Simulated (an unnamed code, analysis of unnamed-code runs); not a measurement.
# V_H in MgH2 (P4_2/mnm), charge +1

How does the lattice of MgH2 (P4_2/mnm) respond to V_H at charge +1, and which states lie at the filling edge? The model is a cell of 72 host atoms with 1 H taken out.

Program: the unnamed code. Level of theory: plane-wave PAW DFT, PBEsol; relaxation and single points of a defect supercell at fixed charge in a uniform background. Results are calculated unless marked as measured.

## Step 1: Starting point

The cell holds 71 atoms: 24 Mg and 47 H. Cell: a = 8.954 Å, b = 8.954 Å, c = 9.023 Å, α = 90.0°, β = 90.0°, γ = 90.0°. It derives from MgH2 (space group P4_2/mnm). Nearest the centre at fractional (0.402, 0.598, 0.500): Mg25 at 1.93 Å, Mg67 at 1.95 Å, Mg61 at 1.95 Å, H47 at 2.48 Å, H15 at 2.74 Å, H9 at 2.74 Å, H70 at 2.74 Å, H64 at 2.74 Å. The cell carries charge +1.

As a file:

```xyz
71
Lattice="8.9544 0.0000 0.0000 0.0000 8.9544 0.0000 0.0000 0.0000 9.0232" Properties=species:S:1:pos:R:3 pbc="T T T"
Mg    2.2386    2.2386    1.5039
Mg    0.0000    0.0000    0.0000
H     3.1141    3.1141    0.0000
H     3.6017    0.8755    1.5039
H     1.3631    1.3631    0.0000
H     0.8755    3.6017    1.5039
Mg    2.2386    2.2386    4.5116
Mg    0.0000    0.0000    3.0077
H     3.1141    3.1141    3.0077
H     3.6017    0.8755    4.5116
H     1.3631    1.3631    3.0077
H     0.8755    3.6017    4.5116
Mg    2.2386    2.2386    7.5194
Mg    0.0000    0.0000    6.0155
H     3.1141    3.1141    6.0155
H     3.6017    0.8755    7.5194
H     1.3631    1.3631    6.0155
H     0.8755    3.6017    7.5194
Mg    2.2386    6.7158    1.5039
Mg    0.0000    4.4772    0.0000
H     3.1141    7.5913    0.0000
H     3.6017    5.3527    1.5039
H     1.3631    5.8403    0.0000
H     0.8755    8.0789    1.5039
Mg    2.2386    6.7158    4.5116
Mg    0.0000    4.4772    3.0077
H     3.1141    7.5913    3.0077
H     1.3631    5.8403    3.0077
H     0.8755    8.0789    4.5116
Mg    2.2386    6.7158    7.5194
Mg    0.0000    4.4772    6.0155
H     3.1141    7.5913    6.0155
H     3.6017    5.3527    7.5194
H     1.3631    5.8403    6.0155
H     0.8755    8.0789    7.5194
Mg    6.7158    2.2386    1.5039
Mg    4.4772    0.0000    0.0000
H     7.5913    3.1141    0.0000
H     8.0789    0.8755    1.5039
H     5.8403    1.3631    0.0000
H     5.3527    3.6017    1.5039
Mg    6.7158    2.2386    4.5116
Mg    4.4772    0.0000    3.0077
H     7.5913    3.1141    3.0077
H     8.0789    0.8755    4.5116
H     5.8403    1.3631    3.0077
H     5.3527    3.6017    4.5116
Mg    6.7158    2.2386    7.5194
Mg    4.4772    0.0000    6.0155
H     7.5913    3.1141    6.0155
H     8.0789    0.8755    7.5194
H     5.8403    1.3631    6.0155
H     5.3527    3.6017    7.5194
Mg    6.7158    6.7158    1.5039
Mg    4.4772    4.4772    0.0000
H     7.5913    7.5913    0.0000
H     8.0789    5.3527    1.5039
H     5.8403    5.8403    0.0000
H     5.3527    8.0789    1.5039
Mg    6.7158    6.7158    4.5116
Mg    4.4772    4.4772    3.0077
H     7.5913    7.5913    3.0077
H     8.0789    5.3527    4.5116
H     5.8403    5.8403    3.0077
H     5.3527    8.0789    4.5116
Mg    6.7158    6.7158    7.5194
Mg    4.4772    4.4772    6.0155
H     7.5913    7.5913    6.0155
H     8.0789    5.3527    7.5194
H     5.8403    5.8403    6.0155
H     5.3527    8.0789    7.5194
```

Known beforehand: the electronic dielectric constant, (4.16, 4.16, 4.21), and the static one, (11.89, 11.89, 8.50), from a response run on this crystal (DFPT, PBEsol) at that run's own cell.

The cell's shortest repeat is 9.0 Å.

## Step 2: Relaxation, PBEsol

Each atom starts 0.05 Å or so off its site in a random direction: a symmetric start keeps its symmetry, and would miss off-centre moves and Jahn–Teller distortions. Forces are taken at the zone centre alone. The cell holds 1 electron fewer than the neutral one, with a uniform background that keeps it neutral on the whole.

The input, qp1.relax_smeared/input.yaml:

```yaml
crystal:
  lattice:
    - [4.47718515, 0.0, 0.0]
    - [0.0, 4.47718515, 0.0]
    - [0.0, 0.0, 3.0077407]
  atoms:
    - { symbol: Mg, position: [0.5, 0.5, 0.5] }
    - { symbol: Mg, position: [0.0, 0.0, 0.0] }
    - { symbol: H, position: [0.69554375, 0.69554375, 0.0] }
    - { symbol: H, position: [0.80445625, 0.19554375, 0.5] }
    - { symbol: H, position: [0.30445625, 0.30445625, 0.0] }
    - { symbol: H, position: [0.19554375, 0.80445625, 0.5] }
  supercell: [2, 2, 3]
  defects: [{ vacancy: 27 }]
total_charge: 1
basis:
  ecutwfc: 420
  xc_grid: 2
hamiltonian:
  xc: pbesol
kpoints:
  mp_grid: { grid: [1, 1, 1] }
scf:
  occupations: { method: fermi_dirac, width: 0.01 }
  max_iter: 60
output:
  forces: true
  charged_corrections: { epsilon: [4.16, 4.16, 4.21], static_epsilon: [11.89, 11.89, 8.5] }
relax:
  f_tol: 0.01
  max_steps: 80
  random_displacement: { amplitude: 0.05, seed: 7 }
checkpoint:
  write: "../qp1.relax_smeared.run"
  compress: false
  write_wavefunctions: true
  write_every: 100000
```

Command:

```
$ dft run input.yaml --threads 4 --pin off --max-ram 7536MiB --backend cpu --events-out ev --progress --plain --runs-dir out
```

Numbers of over 12 decimals in the logs are rounded to 6 here.

The program printed:

```text
[... repeated set-up lines and file paths are left out, and long positions are rounded to six places ...]
Engine: dft, x86_64-unknown-linux-gnu
Pseudopotentials: kind: paw
Pseudopotential: Mg, paw, valence charge 10, recommended cutoff 420 eV (normal), Mg.paw
Pseudopotential: H, paw, valence charge 1, recommended cutoff 420 eV (normal), H.paw
Functional definition: PBEsol
  exchange = pbesol_x
  correlation = pbesol_c
Crystal: 71 atoms, lattice volume = 723.489 Å³
Basis set: ecut = 420 eV, 14111 PW (Γ), exchange–correlation on 120×120×128 points (8 copies of the dense FFT grid, shifted against one another)
Bands: 214, of which v1, the nominal top of the filled ones, is band 143 counted from 1 (142 counted from 0)
Symmetry: 1 space group operations
k-points: 1
Non-local potential: Mg, projectors of the file, l = 0: 3, l = 1: 2, l = 2: 1
Non-local potential: H, projectors of the file, l = 0: 2, l = 1: 1
PAW form: soft (Blöchl's): semilocal exchange-correlation on the pseudo side does not see the compensation charge
PAW frozen core: Mg, regenerated for the run's functional, and the local potential with it (the file was generated under x = pbe(κ = 0.804, μ = 0.219515), c = pbe(β = 0.066725))
PAW one-centre angular grid: Mg, 110 points (default); XC on 64 Gauss nodes
PAW one-centre angular grid: H, 110 points (default); XC on 64 Gauss nodes
Initial density: superposition of atomic densities (neutral atoms scaled as one to the charged cell's electrons: chi_scale 0, normalization atom), corrected by the library's trained network
Initial wavefunctions: pseudopotential atomic-orbital guess
Functional: x = pbesol(κ = 0.804, μ = 0.123457), c = pbesol(β = 0.046)
SCF iter   1: F=—  HF=-46639.042342 eV  |F-HF|=—  |Δ(HF+E_count)|=         —  Δρ=9.63e-3  dr2=9.52e-1  ethr=1.77e-3  ⟨swp⟩=6.0  Hψ=973  notcnv=0  defer=23
preconditioner: auto → Resta (q_TF=auto, 2.337 Å⁻¹)  ε∞=2.9  [insulator: Δε(μ)=2.495 eV  Ē_g=9.828 eV  σ=0.010 eV  W_gap=1.00  n_scr=170 (ndim 8)  ℏωp=13.4 eV  f_vac=0.000  D(μ)=0.00/eV (n_scr^D=0)  ε∞_Penn≈2.9]
SCF iter   2: F=—  HF=-46638.762008 eV  |F-HF|=—  |Δ(HF+E_count)|=   2.80e-1  Δρ=4.66e-3  dr2=2.38e-1  ethr=3.33e-4  ⟨swp⟩=2.0  Hψ=251  notcnv=0  defer=67
SCF iter   3: F=—  HF=-46638.675221 eV  |F-HF|=—  |Δ(HF+E_count)|=   8.68e-2  Δρ=7.35e-4  dr2=6.42e-3  ethr=8.31e-5  ⟨swp⟩=5.0  Hψ=203  notcnv=0  defer=67
SCF iter   4: F=—  HF=-46638.674447 eV  |F-HF|=—  |Δ(HF+E_count)|=   7.74e-4  Δρ=2.03e-4  dr2=2.92e-4  ethr=2.24e-6  ⟨swp⟩=4.0  Hψ=273  notcnv=0  defer=67
SCF iter   5: F=—  HF=-46638.674962 eV  |F-HF|=—  |Δ(HF+E_count)|=   5.15e-4  Δρ=3.43e-5  dr2=1.12e-5  ethr=1.02e-7  ⟨swp⟩=2.0  Hψ=355  notcnv=0  defer=67
SCF iter   6: F=-46638.674966 eV  HF=-46638.674965 eV  |F-HF|=1.83e-7  |Δ(HF+E_count)|=   3.46e-6  Δρ=9.63e-6  dr2=7.58e-7  ethr=8.74e-10  ⟨swp⟩=4.0  Hψ=551  notcnv=0
SCF 1 converged in 6 iterations: F = -46638.674966 eV  dr2 = 7.58e-7
  greatest PAW one-centre occupation: 1.000 electrons in one spin orbital (limit 2), on the Mg atom at site 12 (counted from 0), in its partial waves of l = 0
relax step   1: F+E_penalty+E_count = -46638.67496553 eV  Δ(F+E_penalty+E_count) = +0.000e0 eV  max|allowed force component| = 1.424e0 eV/Å  Δτ_max = 0.0000 Å  (6 SCF iters, dr2 threshold 2.50e-6 eV, accepted)
[... the SCF cycles and remarks between the steps are left out from here to the last step ...]
relax step   2: F+E_penalty+E_count = -46639.65493071 eV  Δ(F+E_penalty+E_count) = -9.800e-1 eV  max|allowed force component| = 2.599e-1 eV/Å  Δτ_max = 0.1944 Å  (5 SCF iters, dr2 threshold 1.00e-4 eV, accepted)
relax step   3: F+E_penalty+E_count = -46639.87392505 eV  Δ(F+E_penalty+E_count) = -2.190e-1 eV  max|allowed force component| = 7.124e-2 eV/Å  Δτ_max = 0.1582 Å  (6 SCF iters, dr2 threshold 4.22e-6 eV, accepted)
relax step   4: F+E_penalty+E_count = -46639.88389592 eV  Δ(F+E_penalty+E_count) = -9.971e-3 eV  max|allowed force component| = 7.390e-3 eV/Å  Δτ_max = 0.0403 Å  (5 SCF iters, dr2 threshold 3.17e-7 eV, accepted)
iter 1 solved again at ethr=1.14e-11 eV; its pass at ethr=3.10e-3 eV (dr2=3.25e-8 eV) is discarded
SCF iter   1: F=—  HF=-46639.883530 eV  |F-HF|=—  |Δ(HF+E_count)|=         —  Δρ=2.33e-6  dr2=3.27e-8  ethr=1.14e-11  ⟨swp⟩=1.0  Hψ=598  notcnv=0  defer=66
SCF iter   2: F=—  HF=-46639.883896 eV  |F-HF|=—  |Δ(HF+E_count)|=   3.66e-4  Δρ=1.10e-6  dr2=1.17e-8  ethr=1.14e-11  ⟨swp⟩=4.0  Hψ=551  notcnv=0
SCF iter   3: F=-46639.883896 eV  HF=-46639.883896 eV  |F-HF|=2.38e-9  |Δ(HF+E_count)|=   8.32e-9  Δρ=4.55e-7  dr2=2.49e-9  ethr=4.08e-12  ⟨swp⟩=1.0  Hψ=506  notcnv=0
SCF 5 converged in 3 iterations: F = -46639.883896 eV  dr2 = 2.49e-9
relax step   5: F+E_penalty+E_count = -46639.88389593 eV  Δ(F+E_penalty+E_count) = -1.094e-8 eV  max|allowed force component| = 7.394e-3 eV/Å  Δτ_max = 0.0000 Å  (3 SCF iters, accepted)
NSCF: frozen V_eff on 1 k-points
the band table was solved once a step of the walk had ended and its energy, with any forces and stress, was formed, with the checks that follow a solve (973 applications of the Hamiltonian). They found nothing against the state; [...]
SCF converged after 3 iterations
Free energy (F): -46639.883896 eV
Harris-Foulkes:  -46639.883896 eV  (|F-HF|=2.38e-9)
Internal energy: -46639.883896 eV  (E = F + TS)
E sigma→0 (E₀):  -46639.883896 eV
Fermi energy:    3.508474 eV
--- Per-component energies (eV) ---
  E_band       = -8947.404056
  E_kinetic    = 2466.204027
  E_local      = -41354.120416  (includes V_loc(G=0)·N_el)
  E_nonlocal   = 2363.373976
  E_hartree    = 14837.749652
  E_xc         = -1105.641861
  E_vxc        = -1436.860024  (∫ρ·V_xc dr)
  E_paw        = -6766.653461  (= ΣΔE_a)
  E_vpaw       = -661.441776  (= ΣTr[D̂ρ^β])
  E_aug_tail   = -0.059404  (compensation charges beyond the density's cutoff)
  E_ewald      = -17082.149103
  E_core_change = 1.412694  (= ΣΔE_core)
  E_smearing   = -0.000000  (= −TS)
  E_closure    = -0.000000  (closes the sum)
  E_deformation_potential = 10.098137  (in the stress; not in F)
  Σ components = -46639.883896   (vs F -46639.883896, Δ=0.00e0)
--- Forces (eV/Å), atoms counted from 1 ---
  atom   1  Mg     0.00042147    -0.00150449    -0.00098532
  atom   2  Mg     0.00228259    -0.00253611     0.00021237
  [... 6 atoms left out ...]
  atom   9  H      0.00155776    -0.00088791    -0.00296526
  [... 5 atoms left out ...]
  atom  15  H      0.00231373     0.00031412     0.00234360
  [... 9 atoms left out ...]
  atom  25  Mg     0.00462814    -0.00583303     0.00035012
  [... 2 atoms left out ...]
  atom  28  H      0.00155974    -0.00029374     0.00136292
  [... 3 atoms left out ...]
  atom  32  H      0.00008299    -0.00265795    -0.00152977
  [... 1 atom left out ...]
  atom  34  H      0.00040912     0.00078703    -0.00038903
  [... 12 atoms left out ...]
  atom  47  H     -0.00215004     0.00286570     0.00118111
  [... 13 atoms left out ...]
  atom  61  Mg    -0.00007487     0.00067427    -0.00435544
  [... 5 atoms left out ...]
  atom  67  Mg     0.00109836    -0.00147763     0.00494399
  [... 2 atoms left out ...]
  atom  70  H      0.00068390    -0.00129905     0.00184532
  [... 1 atom left out ...]
  max |Σ_I F_I| component: 3.64e-5 eV/Å
--- Charged-cell corrections in eV (Makov–Payne, q = +1.000 e, ε = [11.890, 11.890, 8.500]) ---
  F (periodic)     = -46639.883896  (uncorrected; the corrections below are reported, never added to it)
  E_corr1          = +0.211756  (monopole, q²α_M/2ε̄L, of the cell on which ε is isotropic)
  F Makov-Payne    = -46639.672140  (F + E_corr1; no measured alignment; for a localised charge, not one spread in a band: unchecked)
  no potential alignment in this run, which stands beside a crystal: run the host's input off dft write-host-input, and read the two finished runs by dft place-levels (neither reads a slab, a wire or a sheet, whose cell leaves a vacuum)
--- Band table (eV) ---
  k-point 0: bands = ["-71.5930", "-71.5922", "-71.5505", "-71.3329", [... 206 left out ...] "13.7075", "13.7263", "13.7535", "13.7556"]
--- Relaxed structure (5 steps of the walk, 5 accepted, 0 SCFs on fresh bases) ---
  F+E_penalty+E_count = -46639.88389593 eV   max|allowed force component| = 7.394e-3 eV/Å
  atoms:
    - { symbol: Mg, position: [0.249026, 0.249893, 0.166187] }
    - { symbol: Mg, position: [0.006390, -0.006558, -4.8402898382064584e-5] }
    [... 6 atoms left out ...]
    - { symbol: H, position: [0.347688, 0.354956, 0.336190] }
    [... 5 atoms left out ...]
    - { symbol: H, position: [0.347656, 0.354930, 0.663757] }
    [... 9 atoms left out ...]
    - { symbol: Mg, position: [0.227818, 0.772081, 0.499950] }
    [... 2 atoms left out ...]
    - { symbol: H, position: [0.159365, 0.647148, 0.340921] }
    [... 3 atoms left out ...]
    - { symbol: H, position: [0.352621, 0.840689, 0.658999] }
    [... 1 atom left out ...]
    - { symbol: H, position: [0.159598, 0.646952, 0.658894] }
    [... 12 atoms left out ...]
    - { symbol: H, position: [0.590788, 0.408874, 0.499957] }
    [... 13 atoms left out ...]
    - { symbol: Mg, position: [0.519030, 0.480762, 0.317015] }
    [... 5 atoms left out ...]
    - { symbol: Mg, position: [0.518898, 0.480905, 0.682827] }
    [... 2 atoms left out ...]
    - { symbol: H, position: [0.644915, 0.652090, 0.663726] }
    [... 1 atom left out ...]
```

It took 8.1 s on 4 threads of Intel Xeon Platinum 8488C (Sapphire Rapids), shared host; peak memory 0.84 GiB.

Step by step:

| step | energy less that of the first step (eV) | largest force component (eV/Å) |
| --- | --- | --- |
| 1 | 0.0000 | 1.4242 |
| 2 | -0.9800 | 0.2599 |
| 3 | -1.1990 | 0.0712 |
| 4 | -1.2089 | 0.0074 |
| 5 | -1.2089 | 0.0074 |

The atoms that moved most (Å, from the sites as typed, ahead of the random displacement, the mean shift of all atoms taken out):

| atom | dx | dy | dz | length |
| --- | --- | --- | --- | --- |
| Mg25 | -0.201 | 0.202 | 0.000 | 0.285 |
| Mg61 | 0.168 | -0.168 | -0.147 | 0.280 |
| Mg67 | 0.167 | -0.167 | 0.146 | 0.278 |
| H29 | -0.113 | 0.110 | 0.000 | 0.158 |
| H41 | 0.052 | -0.054 | -0.124 | 0.145 |
| H53 | 0.053 | -0.053 | 0.123 | 0.144 |
| H34 | 0.064 | -0.043 | -0.070 | 0.104 |
| H27 | 0.042 | -0.062 | 0.069 | 0.102 |

The largest force component ends at 0.0074 eV/Å, within the tolerance of 0.01 eV/Å. The energy fell by 1.21 eV, counted from the randomly displaced start.

Neighbours of the ideal centre at the end:

| atom | distance (Å) |
| --- | --- |
| Mg25 | 2.208 |
| Mg67 | 2.215 |
| Mg61 | 2.218 |
| H47 | 2.390 |
| H34 | 2.640 |
| H27 | 2.642 |
| H28 | 2.643 |
| H32 | 2.643 |
| H70 | 2.672 |
| H64 | 2.673 |
| H15 | 2.674 |
| H9 | 2.674 |

(Part 1 of 2 ends here.)

[Logs are printed without paths, hosts, clocks, repeated set-up lines and the standing remarks that a program may print on its own settings, such as how far it seeks lower states.]

[Hosts, paths, dates, database ids (printed as entryN), source tags and the programs' standing remarks are cut or masked in the printed files.]

[A defect's name tells the site on which it was built; relaxed atoms can leave that site.]

[For some hosts the program warned that the k-mesh of the response run may be too coarse for force constants and the static dielectric constant; such warnings are not shown here.]
